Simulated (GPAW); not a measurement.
LiCl (Fm-3m), treated twice.

The structure is cubic, space group Fm-3m (No. 225). Conventional cell: a = 5.143 Å, b = 5.143 Å, c = 5.143 Å, α = 90.00°, β = 90.00°, γ = 90.00°. Nearest to Li lie 6 Cl at 2.57 Å. Nearest to Cl lie 6 Li at 2.57 Å. Farther neighbours and most contacts between anions are not listed.

```xyz
2
Lattice="0.0000 2.5715 2.5715 2.5715 0.0000 2.5715 2.5715 2.5715 0.0000" Properties=species:S:1:pos:R:3 pbc="T T T"
Li    0.0000    0.0000    0.0000
Cl    2.5715    2.5715    2.5715
```

The cell and positions come from the Crystallography Open Database and are kept as given unless a step says otherwise.

The first (GPAW, G0W0 on LDA, PAW, 6×6×6 mesh, 235 bands, screening to 210 eV, Godby-Needs plasmon pole) moved the gap on the mesh from 5.94 eV to 8.71 eV.

**Question.** What gap does the second give (GPAW, G0W0 on LDA, PAW, 6×6×6 mesh, 235 bands, screening to 210 eV, full frequency, Hilbert transform)?

8.77 eV, that is +0.06 eV from the first. These two treatments agree here; that need not hold for other pole counts or grids.

These stock PAW sets were not made for GW.

In the G0W0 run levels were corrected at 1 k point alone, so a gap called «on the mesh» is the least over those, and an edge elsewhere would be missed.

Measured cost of this study's runs, whether or not they are used above (GPAW, LDA, LiCl, 2 atoms, cutoff 600 eV), all on 4 MPI ranks of Intel Xeon Platinum 8259CL at 2.50GHz (Skylake/Cascade Lake), shared host:

| run | k-mesh | bands | screening cutoff | frequencies | wall time |
| --- | --- | --- | --- | --- | --- |
| SCF | 8×8×8 | – | – | – | 11 s |
| states at fixed density | 6×6×6 | 515 | – | – | 22 s |
| G0W0 | 6×6×6 | 235 | 210 eV | plasmon pole | 7 min |
| G0W0 | 6×6×6 | 235 | 210 eV | full frequency | 13 min |

Each time is that of one step. Some steps read the files of earlier runs, which need not all be listed here.

[Paths, hosts, dates, memory and timing lines, banners, echoed tables and standing remarks are left out of the program output.]

[Logs are printed without paths, hosts, clocks, repeated set-up lines and the standing remarks that a program may print on its own settings, such as how far it seeks lower states.]

[Runs of the session that timed out or met a known fault of the program may be left out.]

[Hosts, paths, dates, database ids (printed as entryN), source tags and the programs' standing remarks are cut or masked in the printed files.]
